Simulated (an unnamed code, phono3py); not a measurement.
# SnTe (Fm-3m): solver, mesh and scattering choices in phono3py, part 4 of 5

Aim: with force constants in hand, see how mesh, solver, isotopes and boundaries change the conductivity of SnTe.

The unnamed code and phono3py 4.10.0; DFT LDA, scalar-relativistic, plane waves, PAW; PAW set soft_1 (the session's first sound run).

So far, κ at 300 K (W/m/K): step 3 (relaxation-time solution) 5.39; step 14 (boundary mean free path 0.3 micrometre) 5.17; step 15 (boundary mean free path 100 micrometre) 5.39; step 16 (solver LBTE) 6.89; step 17 (solver RTA with coherences (SMM19)) 5.48.

The database entry behind the starting cell differs from later determinations by our own check (about 0.3 % short), so it need not match the best structure at ambient conditions.

**18. Gaussian smearing, third order supercell 3×3×3, supercell 6×6×6**

Level of this step: DFT LDA, scalar-relativistic, plane waves, PAW; PAW set soft_1; phono3py on the unnamed code's force constants (phono3py).

A Gaussian replaces the tetrahedron method for energy conservation; its width must match the mesh.

Input file phono3py.yaml:

```yaml
phono3py:
  version: "4.10.0"
  frequency_unit_conversion_factor: 15.633302
  symmetry_tolerance: 1.00000e-05

physical_unit:
  atomic_mass: "AMU"
  length: "angstrom"

space_group:
  type: "Fm-3m"
  number: 225
  Hall_symbol: "-F 4 2 3"

primitive_matrix:
- [  1.000000000000000,  0.000000000000000,  0.000000000000000 ]
- [  0.000000000000000,  1.000000000000000,  0.000000000000000 ]
- [  0.000000000000000,  0.000000000000000,  1.000000000000000 ]

supercell_matrix:
- [   3,   0,   0 ]
- [   0,   3,   0 ]
- [   0,   0,   3 ]

# [primitive_cell block left out]
unit_cell:
  lattice:
  - [     0.000000000000000,     3.117845354600000,     3.117845354600000 ] # a
  - [     3.117845354600000,     0.000000000000000,     3.117845354600000 ] # b
  - [     3.117845354600000,     3.117845354600000,     0.000000000000000 ] # c
  points:
  - symbol: Sn # 1
    coordinates: [  0.000000000000000,  0.000000000000000,  0.000000000000000 ]
    mass: 118.710000
    reduced_to: 1
  - symbol: Te # 2
    coordinates: [  0.500000000000000,  0.500000000000000,  0.500000000000000 ]
    mass: 127.600000
    reduced_to: 2

# [supercell block left out]
phonon_supercell_matrix:
- [   6,   0,   0 ]
- [   0,   6,   0 ]
- [   0,   0,   6 ]

# [phonon_primitive_cell block left out]
# [phonon_supercell block left out]
```

On the command line:

```console
$ phono3py phono3py.yaml --mesh 17 17 17 --br --isotope --sigma 0.1 --ts 100 300 600
```

The log of the run:

```text
Rust backend (phonors) using rayon (8 threads).
Running in phono3py.load mode.
Spglib version 2.8.0
----------------------------- General settings -----------------------------
Run mode: conductivity-RTA
HDF5 data compression filter: gzip
Crystal structure was read from "phono3py.yaml".
Supercell (dim): [3 3 3]
Phonon supercell (dim-fc2): [6 6 6]
Primitive matrix:
  [1. 0. 0.]
  [0. 1. 0.]
  [0. 0. 1.]
Spacegroup: Fm-3m (225)
Use -v option to watch primitive cell, unit cell, and supercell structures.
fc3 was read from "fc3.hdf5".
fc2 was read from "fc2.hdf5".
----------------------------- Force constants ------------------------------
Max drift of fc3: 0.00000300 (zyy) 0.00000300 (zyy) 0.00000300 (zyy)
Max drift of fc2: -0.00001500 (xx) -0.00001500 (xx)
--------------------------- Calculation settings ---------------------------
Non-analytical term correction (NAC): True
BZ integration: Smearing=0.1
Temperature:  100.0  300.0  600.0
Cutoff frequency: 0.01
Mesh sampling: [ 17 17 17 ]
Generating grid system ... [ 17 17 17 ]
fc3-r2q-transformation over three atoms: True
--------------------------- Phonon calculations ----------------------------
Running harmonic phonon calculations...
-------------------- Lattice thermal conductivity (RTA) --------------------
Running heat capacity calculations...
Running velocity calculations...
Running isotope scattering calculations sigma=0.1...
======================= Grid point 0 (1/165) =======================
q-point: ( 0.00  0.00  0.00)
Boundary mean free path (millimeter): 1000.000
Mass variance parameters: 3.34e-04 2.84e-04
Number of triplets: 165
Frequency     group velocity (x, y, z)     |gv|
  -0.002   (   0.000    0.000    0.000)    0.000
  -0.002   (   0.000    0.000    0.000)    0.000
  -0.002   (   0.000    0.000    0.000)    0.000
   0.860   (   0.000    0.000    0.000)    0.000
   0.860   (   0.000    0.000    0.000)    0.000
   0.860   (   0.000    0.000    0.000)    0.000
======================= Grid point 1 (2/165) =======================
q-point: ( 0.06  0.00  0.00)
Boundary mean free path (millimeter): 1000.000
Mass variance parameters: 3.34e-04 2.84e-04
Number of triplets: 489
Frequency     group velocity (x, y, z)     |gv|
   0.391   ( -12.885   12.885   12.885)   22.317
   0.391   ( -12.885   12.885   12.885)   22.317
   0.535   ( -18.431   18.431   18.431)   31.924
   1.392   ( -28.763   28.763   28.763)   49.820
   1.392   ( -28.763   28.763   28.763)   49.820
   1.949   ( -51.609   51.609   51.609)   89.389
[162 grid points left out]
======================= Grid point 1322 (165/165) =======================
q-point: ( 0.71  0.47  0.24)
Boundary mean free path (millimeter): 1000.000
Mass variance parameters: 3.34e-04 2.84e-04
Number of triplets: 1305
Frequency     group velocity (x, y, z)     |gv|
   1.358   (   0.000    6.052    0.304)    6.059
   1.454   (  -0.000   -4.542   -8.687)    9.803
   2.583   (  -0.000    1.609    1.999)    2.567
   2.599   (   0.000    1.796   -0.257)    1.814
   2.813   (   0.000   10.318   -9.254)   13.860
   3.103   (   0.000   -5.627    1.292)    5.773
=================== End of collection of collisions ===================
----------- Thermal conductivity (W/m-k) for sigma=0.1 -----------
#  T(K)        xx         yy         zz         yz         xz         xy
  100.0      14.805     14.805     14.805      0.000      0.000     -0.000
  300.0       5.255      5.255      5.255      0.000      0.000     -0.000
  600.0       2.668      2.668      2.668      0.000      0.000     -0.000

Thermal conductivity related properties and sigma 0.1
were written into "kappa-m171717-s0.1.hdf5".
Summary of calculation was written in "phono3py.yaml".
```

The job ended after 20 s (8 threads of AMD EPYC 7R43, shared host; peak memory 0.13 GiB).

This step gave:

```
κ at 300 K            : 5.255 W/m/K
κ xx, yy, zz at 300 K : 5.255, 5.255, 5.255 W/m/K
```

W/m/K. Kappa, by row:

```
T (K)     xx     yy     zz  yz  xz  xy
  100   14.8   14.8   14.8   0   0   0
  300  5.255  5.255  5.255   0   0   0
  600  2.668  2.668  2.668   0   0   0
```

With a width of 0.1 THz κ at 300 K is 5.25 W/(m K), -2.6 % from the tetrahedron value.

For the κ at 300 K, step 3 gave 5.39 W/m/K; this run, with delta function Gaussian and sigma 0.1 THz, gives 5.25 W/m/K (-3 %).

**19. Gaussian smearing, third order supercell 3×3×3, supercell 6×6×6 (run 2)**

A Gaussian replaces the tetrahedron method for energy conservation; its width must match the mesh.

phono3py.yaml is that of step 18.

On the command line:

```console
$ phono3py phono3py.yaml --mesh 17 17 17 --br --isotope --sigma 0.2 --ts 100 300 600
```

The log of the run:

```text
Rust backend (phonors) using rayon (8 threads).
Running in phono3py.load mode.
Spglib version 2.8.0
----------------------------- General settings -----------------------------
Run mode: conductivity-RTA
HDF5 data compression filter: gzip
Crystal structure was read from "phono3py.yaml".
Supercell (dim): [3 3 3]
Phonon supercell (dim-fc2): [6 6 6]
Primitive matrix:
  [1. 0. 0.]
  [0. 1. 0.]
  [0. 0. 1.]
Spacegroup: Fm-3m (225)
Use -v option to watch primitive cell, unit cell, and supercell structures.
fc3 was read from "fc3.hdf5".
fc2 was read from "fc2.hdf5".
[...]
2.813   (   0.000   10.318   -9.254)   13.860
   3.103   (   0.000   -5.627    1.292)    5.773
=================== End of collection of collisions ===================
----------- Thermal conductivity (W/m-k) for sigma=0.2 -----------
#  T(K)        xx         yy         zz         yz         xz         xy
  100.0      14.493     14.493     14.493      0.000      0.000     -0.000
  300.0       5.121      5.121      5.121      0.000      0.000     -0.000
  600.0       2.596      2.596      2.596      0.000      0.000     -0.000

Thermal conductivity related properties and sigma 0.2
were written into "kappa-m171717-s0.2.hdf5".
Summary of calculation was written in "phono3py.yaml".
```

The job ended after 20 s (8 threads; peak memory 0.13 GiB).

This step gave:

| Quantity | Value |
| --- | --- |
| κ at 300 K | 5.121 W/m/K |
| κ xx, yy, zz at 300 K | 5.121, 5.121, 5.121 W/m/K |

With a width of 0.2 THz κ at 300 K is 5.12 W/(m K), -5.1 % from the tetrahedron value.

Between step 18 and this run (sigma 0.2 THz) the value for the κ at 300 K moves from 5.25 W/m/K to 5.12 W/m/K (-3 %).

**20. Two-phonon phase space, third order supercell 3×3×3, supercell 6×6×6**

The two-phonon density of states counts the channels open to a mode, without matrix elements.

phono3py.yaml is that of step 19.

On the command line:

```console
$ phono3py phono3py.yaml --mesh 19 19 19 --jdos --gp 0 --num-freq-points 80
```

The log of the run:

```text
Rust backend (phonors) using rayon (8 threads).
Running in phono3py.load mode.
Spglib version 2.8.0
----------------------------- General settings -----------------------------
Run mode: jdos
HDF5 data compression filter: gzip
Crystal structure was read from "phono3py.yaml".
Supercell (dim): [3 3 3]
Phonon supercell (dim-fc2): [6 6 6]
Primitive matrix:
  [1. 0. 0.]
  [0. 1. 0.]
  [0. 0. 1.]
Spacegroup: Fm-3m (225)
Use -v option to watch primitive cell, unit cell, and supercell structures.
fc3 was read from "fc3.hdf5".
fc2 was read from "fc2.hdf5".
----------------------------- Force constants ------------------------------
Max drift of fc3: 0.00000300 (zyy) 0.00000300 (zyy) 0.00000300 (zyy)
Max drift of fc2: -0.00001500 (xx) -0.00001500 (xx)
--------------------------- Calculation settings ---------------------------
Non-analytical term correction (NAC): True
BZ integration: Tetrahedron-method
Cutoff frequency: 0.01
Number of frequency sampling points: 80
Mesh sampling: [ 19 19 19 ]
Generating grid system ... [ 19 19 19 ]
--------------------------------- Joint DOS ---------------------------------
Running harmonic phonon calculations...
======================= Grid point 0 (1/1) =======================
q-point: ( 0.00  0.00  0.00)
Number of triplets: 220
Frequency
  -0.002
  -0.002
  -0.002
   0.860
   0.860
   0.860
Tetrahedron method is used.
Calculations at 80 frequency points are divided into 8 batches.
1/8: [ 1  2  3  4  5  6  7  8  9 10]
2/8: [11 12 13 14 15 16 17 18 19 20]
3/8: [21 22 23 24 25 26 27 28 29 30]
4/8: [31 32 33 34 35 36 37 38 39 40]
5/8: [41 42 43 44 45 46 47 48 49 50]
6/8: [51 52 53 54 55 56 57 58 59 60]
7/8: [61 62 63 64 65 66 67 68 69 70]
8/8: [71 72 73 74 75 76 77 78 79 80]
JDOS is written into "jdos-m191919-g0.dat".
```

Run time: 6 s. Hardware: 8 threads; peak memory 0.13 GiB.

Table of joint density of states at Gamma by frequency; read off at these points:

```
frequency (THz)  absorption class (1/THz)  decay class (1/THz)
           0.00                         0                    0
           0.22                      16.6              0.00186
           0.44                      19.7              0.00745
           0.55                      23.4               0.0123
           0.66                      17.2               0.0316
           0.99                      15.8               0.0932
           1.20                      18.9                0.152
           1.42                      12.2                0.236
           1.64                      9.13                0.345
           1.86                      7.30                0.486
           2.08                      2.50                0.756
           2.30                      1.52                 1.26
           2.52                     0.872                 1.89
           2.85                     0.730                 3.37
           3.06                     0.520                 3.41
           3.28                         0                 3.97
           3.50                         0                 5.40
           3.72                         0                 6.54
           3.94                         0                 9.27
           4.16                         0                 9.82
           4.49                         0                 11.1
           4.71                         0                 11.3
           4.93                         0                 10.8
           5.14                         0                 12.1
           5.36                         0                 12.1
           5.58                         0                 10.6
           5.80                         0                 10.0
           6.13                         0                 9.43
           6.35                         0                 6.33
           6.57                         0                 4.66
           6.79                         0                 3.49
           7.00                         0                 2.88
           7.22                         0                0.807
           7.44                         0                0.491
           7.66                         0                0.472
           7.99                         0                0.157
           8.21                         0               0.0842
           8.43                         0               0.0422
           8.65                         0                    0
```

The most distinct maxima of the joint density of states at Gamma (absorption class) lie at 0.55 and 1.20 THz, the highest at 0.55 THz.

**21. A changed mass, third order supercell 3×3×3, supercell 6×6×6**

Changing one mass at fixed force constants separates the effect of mass from that of bonding.

phono3py.yaml is that of step 20.

On the command line:

```console
$ phono3py phono3py.yaml --mesh 17 17 17 --br --mass 118.710 102.080 --ts 100 300 600
```

The log of the run:

```text
Rust backend (phonors) using rayon (8 threads).
Running in phono3py.load mode.
Spglib version 2.8.0
----------------------------- General settings -----------------------------
Run mode: conductivity-RTA
HDF5 data compression filter: gzip
Crystal structure was read from "phono3py.yaml".
Supercell (dim): [3 3 3]
Phonon supercell (dim-fc2): [6 6 6]
Primitive matrix:
  [1. 0. 0.]
  [0. 1. 0.]
  [0. 0. 1.]
Spacegroup: Fm-3m (225)
Use -v option to watch primitive cell, unit cell, and supercell structures.
fc3 was read from "fc3.hdf5".
fc2 was read from "fc2.hdf5".
----------------------------- Force constants ------------------------------
Max drift of fc3: 0.00000300 (zyy) 0.00000300 (zyy) 0.00000300 (zyy)
Max drift of fc2: -0.00001500 (xx) -0.00001500 (xx)
--------------------------- Calculation settings ---------------------------
Non-analytical term correction (NAC): True
BZ integration: Tetrahedron-method
Temperature:  100.0  300.0  600.0
Cutoff frequency: 0.01
Mesh sampling: [ 17 17 17 ]
Generating grid system ... [ 17 17 17 ]
fc3-r2q-transformation over three atoms: True
--------------------------- Phonon calculations ----------------------------
Running harmonic phonon calculations...
-------------------- Lattice thermal conductivity (RTA) --------------------
Running heat capacity calculations...
Running velocity calculations...
======================= Grid point 0 (1/165) =======================
q-point: ( 0.00  0.00  0.00)
Boundary mean free path (millimeter): 1000.000
Number of triplets: 165
Frequency     group velocity (x, y, z)     |gv|
  -0.002   (   0.000    0.000    0.000)    0.000
  -0.002   (   0.000    0.000    0.000)    0.000
  -0.002   (   0.000    0.000    0.000)    0.000
   0.911   (   0.000    0.000    0.000)    0.000
   0.911   (   0.000    0.000    0.000)    0.000
   0.911   (   0.000    0.000    0.000)    0.000
======================= Grid point 1 (2/165) =======================
q-point: ( 0.06  0.00  0.00)
Boundary mean free path (millimeter): 1000.000
Number of triplets: 489
Frequency     group velocity (x, y, z)     |gv|
   0.408   ( -13.284   13.284   13.284)   23.009
   0.408   ( -13.284   13.284   13.284)   23.009
   0.565   ( -19.486   19.486   19.486)   33.751
   1.493   ( -31.388   31.388   31.388)   54.366
   1.493   ( -31.388   31.388   31.388)   54.366
   2.062   ( -54.570   54.570   54.570)   94.518
[162 grid points left out]
======================= Grid point 1322 (165/165) =======================
q-point: ( 0.71  0.47  0.24)
Boundary mean free path (millimeter): 1000.000
Number of triplets: 1305
Frequency     group velocity (x, y, z)     |gv|
   1.396   (   0.000    6.086    0.267)    6.092
   1.493   (  -0.000   -4.468   -9.075)   10.115
   2.744   (  -0.000    5.417    3.185)    6.284
   2.810   (   0.000    2.018    2.267)    3.035
   2.912   (   0.000    2.050  -12.801)   12.964
   3.457   (  -0.000   -0.909    1.265)    1.558
=================== End of collection of collisions ===================
----------- Thermal conductivity (W/m-k) with tetrahedron method -----------
#  T(K)        xx         yy         zz         yz         xz         xy
  100.0      14.382     14.382     14.382      0.000     -0.000     -0.000
  300.0       4.892      4.892      4.892      0.000     -0.000     -0.000
  600.0       2.452      2.452      2.452      0.000     -0.000     -0.000

Thermal conductivity related properties were written into
"kappa-m171717.hdf5".
Summary of calculation was written in "phono3py.yaml".
```

It took 20 s on 8 threads; peak memory 0.13 GiB; 1.9 min of CPU time.

Numbers from this step:

| Quantity | Value |
| --- | --- |
| κ at 300 K | 4.892 W/m/K |
| κ xx, yy, zz at 300 K | 4.892, 4.892, 4.892 W/m/K |

W/m/K. Kappa, by row:

```
T (K)     xx     yy     zz  yz  xz  xy
  100  14.38  14.38  14.38   0   0   0
  300  4.892  4.892  4.892   0   0   0
  600  2.452  2.452  2.452   0   0   0
```

Without isotope scattering in either run, κ at 300 K goes from 5.56 to 4.89 W/(m K).

(Continued in part 5 of 5.)

[Logs are printed without paths, hosts, clocks, repeated set-up lines and the standing remarks that a program may print on its own settings, such as how far it seeks lower states.]

[Hosts, paths, dates, database ids (printed as entryN), source tags and the programs' standing remarks are cut or masked in the printed files.]

[A step with changed settings may run another functional than the one named; its input shows which.]

[Pressures of single members of a volume series are the stress at the run's cutoff; with an incomplete basis they can lie off −dE/dV of the same runs, and they are not shown converged.]
